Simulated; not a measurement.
# O_i (4-fold void) (0) in a 80-atom cell of In2O3 (R-3c), part 2 of 2

How does the lattice of In2O3 (R-3c) respond to O_i (4-fold void) at charge 0, and which states lie at the filling edge? The model is a cell of 80 host atoms with 1 O put in.

Plane-wave PAW DFT, r2SCAN; relaxation and single points of a defect supercell.

So far. Step 2 (Relaxation, r2SCAN): Among the atoms that came to bonding distance: O5–O81 1.51 Å (from 1.93).

## 3. Single point on the relaxed structure

Level of this step: plane-wave PAW DFT, r2SCAN; single point of a neutral defect supercell on the structure relaxed with r2SCAN; PAW set soft_1.

Defect states can disperse in a cell of this size, so the energy is taken again at a 2×2×2 shifted mesh, on the relaxed structure. This run also reports how far each state near the gap is spread.

The sampling is now a 2×2×2 shifted mesh.

q0.point/input.yaml

```yaml
crystal:
  checkpoint: "../q0.relax.run"
  host: checkpoint
basis:
  ecutwfc: 500
  xc_grid: 2
hamiltonian:
  xc: r2scan
  pseudopotentials: { kind: paw, paw: { folder: soft_1 } }
kpoints:
  mp_grid: { grid: [2, 2, 2], shift: [0.5, 0.5, 0.5] }
scf:
  occupations: { method: fermi_dirac, width: 0.01 }
  max_iter: 100
output:
  forces: true
  eigenvalues: true
  charged_corrections:
    epsilon: [5.22, 5.22, 4.98]
    static_epsilon: [12.14, 12.14, 15.15]
    defect_position: [0.232823, 0.310221, 0.176441]
  eigenstates: { localisation: true }
  populations: true
  band_densities: [{ bands: [v1, v1] }, { bands: [c1, c1] }]
  write_density: true
  write_potential: true
  volumetric_format: npy
  elf: true
checkpoint:
  read: "../q0.relax.run"
  write: "../q0.point.run"
  compress: false
  write_wavefunctions: false
  write_every: 100000
```

Launch:

```
dft run input.yaml --threads 10 --pin off --max-ram 37683MiB --backend cuda --events-out ev --progress --plain --runs-dir out
```

Numbers of over 12 decimals in the logs are rounded to 6 here.

Log:

```text
[...]
crystal.checkpoint: the structure is that of <dir>, a `relax` run, at its step 12: its result, under r2scan at a charge of 0 e; 81 atoms read, 0 with a starting moment; crystal.structure_sha256 for this input is
[...]
GPU FFT provider: cuFFT
GPU libraries: cuBLAS 13.8.2, cuFFT 12.4.0, cuSOLVER 12.3.4
Crystal: 81 atoms, lattice volume = 1020.616 Å³
Basis set: ecut = 500 eV, 25859 PW (Γ), exchange–correlation on 180×180×180 points (8 copies of the dense FFT grid, shifted against one another)
Bands: 436, of which v1, the nominal top of the filled ones, is band 355 counted from 1 (354 counted from 0)
Symmetry: 1 space group operations
[...]
k-points: 4 of 8 (time reversal used)
[...]
Stability of the state it starts from, as read at its close in the unpolarized treatment: not read negative (Ritz values of 1 − χ₀K, real part plus size of imaginary part, from 0.99 to 1.2, by its mixing steps under no symmetry)
[...]
GPU buffer pool allocated for 729000 grid points (all kernels)
[...]
SCF iter   6: F=-207457.669701 eV  HF=-207457.669701 eV  |F-HF|=2.05e-8  |Δ(HF+E_count)|=   1.11e-7  Δρ=2.52e-6  dr2=5.28e-8  dr2_τ=5.12e-9  ethr=1.41e-11  ⟨swp⟩=6.0  Hψ=10647  notcnv=0
SCF 1 converged in 6 iterations: F = -207457.669701 eV  dr2 = 5.28e-8
[...]
SCF converged after 6 iterations
Free energy (F): -207457.669701 eV
[...]
Internal energy: -207457.669701 eV  (E = F + TS)
E sigma→0 (E₀):  -207457.669701 eV
Fermi energy:    9.941699 eV
[...]
--- Forces (eV/Å), atoms counted from 1 ---
  atom   1  In     0.00000480     0.00563231     0.00188223
  atom   2  In    -0.00081696     0.00406930     0.00382436
  atom   3  In    -0.02330058     0.00274486    -0.00448390
  [... 1 atom left out ...]
  atom   5  O      0.00306573    -0.00478108    -0.03172163
  atom   6  O     -0.00229852     0.01993067     0.00780511
  atom   7  O      0.02420808     0.00015636     0.00579637
  atom   8  O      0.01400883     0.01790917     0.00412654
  atom   9  O     -0.01762541    -0.00070297    -0.00110603
  [... 2 atoms left out ...]
  atom  12  In    -0.00372546    -0.00799524    -0.00253221
  [... 11 atoms left out ...]
  atom  24  In     0.00271813    -0.01326906    -0.01307106
  [... 56 atoms left out ...]
  atom  81  O      0.00557494    -0.00835884     0.03556538
  max |Σ_I F_I| component: 1.16e-3 eV/Å
--- Band table (eV) ---
[...]
[... further k-points left out ...]
--- Löwdin populations: 81 sites ---
  site symbol       q [e]
     0     In     11.7357
     1     In     11.7403
     2     In     11.7168
  [... 1 atom left out ...]
     4      O      6.4344
     5      O      6.7872
     6      O      6.7893
     7      O      6.7840
     8      O      6.7803
  [... 2 atoms left out ...]
    11     In     11.7395
  [... 11 atoms left out ...]
    23     In     11.7166
  [... 56 atoms left out ...]
    80      O      6.4347
  spilling = 0.003695 (of n_electrons = 710.000000)
--- Band densities, each state counted as filled ---
  window                                       electrons  max residual (eV)  cut levels
  bands: [v1, v1]                               2.000000             2.0e-9           0
  bands: [c1, c1]                               2.000000             4.8e-5           0
```

The job ended after 7.6 s (1 × NVIDIA H100 80GB HBM3 with 10 threads of AMD EPYC 7R13 (Zen 3), shared host; peak memory 2.7 GiB).

The column dr2 measures how far the density is from self-consistency, as an energy; F and HF (Harris–Foulkes) agree once it is small.

Under r2SCAN at a 2×2×2 shifted mesh the largest force component on this structure is 0.04 eV/Å.

From eigenstates.tsv, first k-point; energies on the run's zero. The participation number counts the atoms that a state is spread over, of 81; bands count from 0.

| spin | band | energy (eV) | occupation | participation | largest share on | share |
| --- | --- | --- | --- | --- | --- | --- |
| both | 349 | 8.496 | 2.00 | 42.7 | O57 | 0.05 |
| both | 350 | 8.518 | 2.00 | 36.3 | O19 | 0.05 |
| both | 351 | 8.528 | 2.00 | 43.6 | O28 | 0.04 |
| both | 352 | 8.536 | 2.00 | 36.6 | O66 | 0.06 |
| both | 353 | 8.861 | 2.00 | 5.6 | O5 | 0.29 |
| both | 354 | 9.010 | 2.00 | 4.9 | O5 | 0.31 |
| both | 355 | 10.853 | 0.00 | 80.1 | In42 | 0.01 |
| both | 356 | 12.646 | 0.00 | 80.2 | In42 | 0.02 |
| both | 357 | 13.663 | 0.00 | 12.3 | O5 | 0.19 |
| both | 358 | 13.923 | 0.00 | 70.5 | In42 | 0.03 |
| both | 359 | 13.967 | 0.00 | 74.9 | In23 | 0.02 |

Under r2SCAN at the first k-point of a 2×2×2 shifted mesh, the highest filled state is spread over 5 of 81 atoms, and the lowest empty one, 1.84 eV above it, is spread over 80 of 81 atoms.

Löwdin populations of the atoms near the centre, and their excess over far atoms of the same element, which can also hold differences between inequivalent host sites (the log counts sites from 0):

| atom | distance from the centre (Å) | electrons | excess |
| --- | --- | --- | --- |
| O81 | 1.37 | 6.435 | -0.351 |
| O6 | 1.98 | 6.787 | 0.002 |
| In3 | 2.02 | 11.717 | -0.023 |
| O9 | 2.04 | 6.780 | -0.005 |
| O5 | 2.40 | 6.434 | -0.351 |
| In1 | 2.47 | 11.736 | -0.004 |
| In24 | 2.61 | 11.717 | -0.024 |
| In12 | 2.72 | 11.740 | -0.001 |

Smooth density of the highest filled band in the ac plane at fractional y = 0.310, through the centre, with atoms of In and O within 0.45 Å of it.

Ten steps, logarithmic in the rise over the least value, from '0' (0.00 Å⁻³) to '9' (0.63 Å⁻³), each cell a mean:
```
002552000000000000000000000000000
000021000000000000000000000000000
000000000000000000000000000000000
000000000000000000000000000000000
000000000000000000000000000000000
000000000000000000100000000000000
000000000000000000000000000000000
000000000000000000000000000000000
000000000000000000000000000000000
000000000000000000000000000000000
000000000000000000000000000000000
011111000000000000100000000011000
013421000000000000111100000011000
101331000000000000000110000000000
332011000000000000000000011000002
676300000000000000000000022210003
589701000000000000000000001221001
158886310000000000000000000000011
001698531000000000000000000000001
011256531000000000000000000000000
012101221000000000000000000000000
000100000000000000000000000000000
001000000000000000000000000000000
013420000000000000000000000000000
```
Columns run along a (11.6 Å), rows up along c (11.6 Å). Atoms in or near the plane, at fractional coordinates: In at (0.32, 0.32), O at (0.13, 0.48), In at (0.33, 0.82), O at (0.13, 0.97), In at (0.82, 0.32), O at (0.62, 0.48), In at (0.82, 0.82), O at (0.63, 0.98), O at (0.09, 0.26).

Smooth density of the lowest empty band in the ac plane at fractional y = 0.310, through the centre, with atoms of In and O within 0.45 Å of it.

Values in units of 1e-3 Å⁻³, 13 rows by 16 columns, each cell a mean:
```
 1.7  5.8  6.4  1.2  1.9  1.1  0.9  2.3  1.7  8.1  8.5  1.2  2.0  1.1  0.9  2.3
 1.3  0.8  1.4  1.2  1.9  1.3  1.6  1.0  1.4  0.9  1.3  1.3  1.8  1.0  1.6  1.0
 1.8  0.8  0.7  1.7  2.7 -0.5  2.3  1.1  1.6  0.7  0.9  1.9  2.9 -0.2  2.3  1.2
 1.9  2.1  0.7  1.3  1.9  2.7  3.3  2.0  2.0  2.2  0.7  1.4  1.9  2.7  3.2  1.9
 0.9  1.0  1.6  1.7  1.0  1.1  1.6  1.6  1.1  1.1  1.7  1.7  1.1  1.1  1.6  1.5
 0.6  0.8  1.4  1.7  0.6  0.6  1.6  1.8  0.7  0.9  1.9  1.9  0.6  0.7  1.8  2.0
 1.3  8.0  5.1  1.0  1.0  0.9  1.1  2.5  1.4  8.2  4.2  1.4  1.1  1.2  1.2  2.6
 1.1  1.2  3.4  1.2  2.6  1.8  0.9  1.5  1.8  2.7  5.6  1.3  2.9  1.7  1.0  1.3
 0.7  2.6  0.6  1.7  1.5 -0.7  2.1  0.7  0.7  0.7  0.8  1.9  1.2 -0.6  2.6  1.1
 1.2  9.5  3.8  0.8  2.6  2.2  3.3  1.4  3.4  1.7  0.8  1.7  2.9  2.3  3.4  1.6
 0.5  1.1  1.0  0.4  0.9  1.8  2.5  1.8  1.0  1.2  1.1  1.5  1.3  1.8  2.0  1.1
 0.5  0.9  1.8  1.3  0.6  0.8  1.7  1.5  0.9  1.2  2.3  1.9  0.8  0.8  1.5  1.2
 0.8  1.3  0.9  1.4  0.6  0.6  1.6  2.5  0.9  2.7  1.2  1.6  0.7  0.8  1.5  2.5
```
Columns run along a (11.6 Å), rows up along c (11.6 Å). Atoms in or near the plane, at fractional coordinates: In at (0.32, 0.32), O at (0.13, 0.48), In at (0.33, 0.82), O at (0.13, 0.97), In at (0.82, 0.32), O at (0.62, 0.48), In at (0.82, 0.82), O at (0.63, 0.98), O at (0.09, 0.26).

ELF in the ac plane at fractional y = 0.310, through the centre, with atoms of In and O within 0.45 Å of it. It is the smooth field of the valence electrons, not physical close to the nuclei.

Ten even steps from '0' (0.01) to '9' (0.85), each cell a mean:
```
149998510157852112798883013687311
116999721113552111389994111235311
001478621111111000036873111111100
431024311000110133201232110001113
887300001100011378852000121001126
899841000121121379996200011111215
689863000011111147998510000111112
145542100000000013555310000000000
001111000000000000111110000000000
122111001221000001211110123210000
377641002566310025764200146642101
379996201478731116999730036885211
159889610157852113898872013787411
015899721113542111389983111246410
121257521111111000036873111111100
687311212000111233201231110011001
699862001100011478751000120001101
268788300121121379986200012111111
434799720011111158997410001111113
442246620000000013554310000000002
122101100000000000111110000000000
000000001221000001110110123210000
245420002566310025764200146752100
279985101578631115999730036885211
```
Columns run along a (11.6 Å), rows up along c (11.6 Å). Atoms in or near the plane, at fractional coordinates: In at (0.32, 0.32), O at (0.13, 0.48), In at (0.33, 0.82), O at (0.13, 0.97), In at (0.82, 0.32), O at (0.62, 0.48), In at (0.82, 0.82), O at (0.63, 0.98), O at (0.09, 0.26).

From the caveats of place-levels on the r2SCAN run of this state at a 2×2×2 shifted mesh, each cut to its opening words:

- charge 0: its displacements don't fall off away from the defect: farther atoms stand 0.017 Å off the host's places

## 4. Outcome

```json
{
 "charge": "0",
 "total moment": "none, the run has no spin polarisation",
 "energy gained in the first finished relaxation of this state as set up": "5.11 eV, from the start as set up",
 "largest displacement from the places given at the start": "1.37 Å",
 "neighbours of O81": "O 1.51, In 2.14, In 2.21, In 2.49, O 2.54, O 2.78, O 2.80 Å",
 "highest filled state at the first k-point": "spread over 5 of 81 atoms",
 "lowest empty state at the first k-point": "1.84 eV above it, spread over 80 of 81 atoms"
}
```

**Reading.** At charge 0 the cell relaxes by 5.11 eV from its start (a figure that depends in part on that start) in its first finished relaxation; after the last one (r2SCAN) atoms stand up to 1.37 Å from the places given at the start; at the first k-point the highest filled state is spread over 5 of 81 atoms and the lowest empty one lies 1.84 eV above it. place-levels (r2SCAN) holds charge 0 at 0 μB (lowest) and 2 μB (1.33 eV over the lowest), and puts (+1/0) at 0.40 eV and (0/−1) at 2.30 eV (no change of the lowest state) above the valence top, with a gap of 1.80 eV. The energy fell by 5.109 eV from the randomly displaced start; against the sites as typed, O81 ends farthest off, by 1.37 Å, once the mean shift is taken out. O81 ends 1.37 Å from where it was put, so the defect's name tells the start alone. Keep in mind: r2SCAN makes the gap too small and tends to spread out bound carriers; spin–orbit coupling, which can matter with heavy atoms, is left out.

[Logs are printed without paths, hosts, clocks, repeated set-up lines and the standing remarks that a program may print on its own settings, such as how far it seeks lower states.]

[Hosts, paths, dates, database ids (printed as entryN), source tags and the programs' standing remarks are cut or masked in the printed files.]

[A defect's name tells the site on which it was built; relaxed atoms can leave that site.]

[For some hosts the program warned that the k-mesh of the response run may be too coarse for force constants and the static dielectric constant; such warnings are not shown here.]
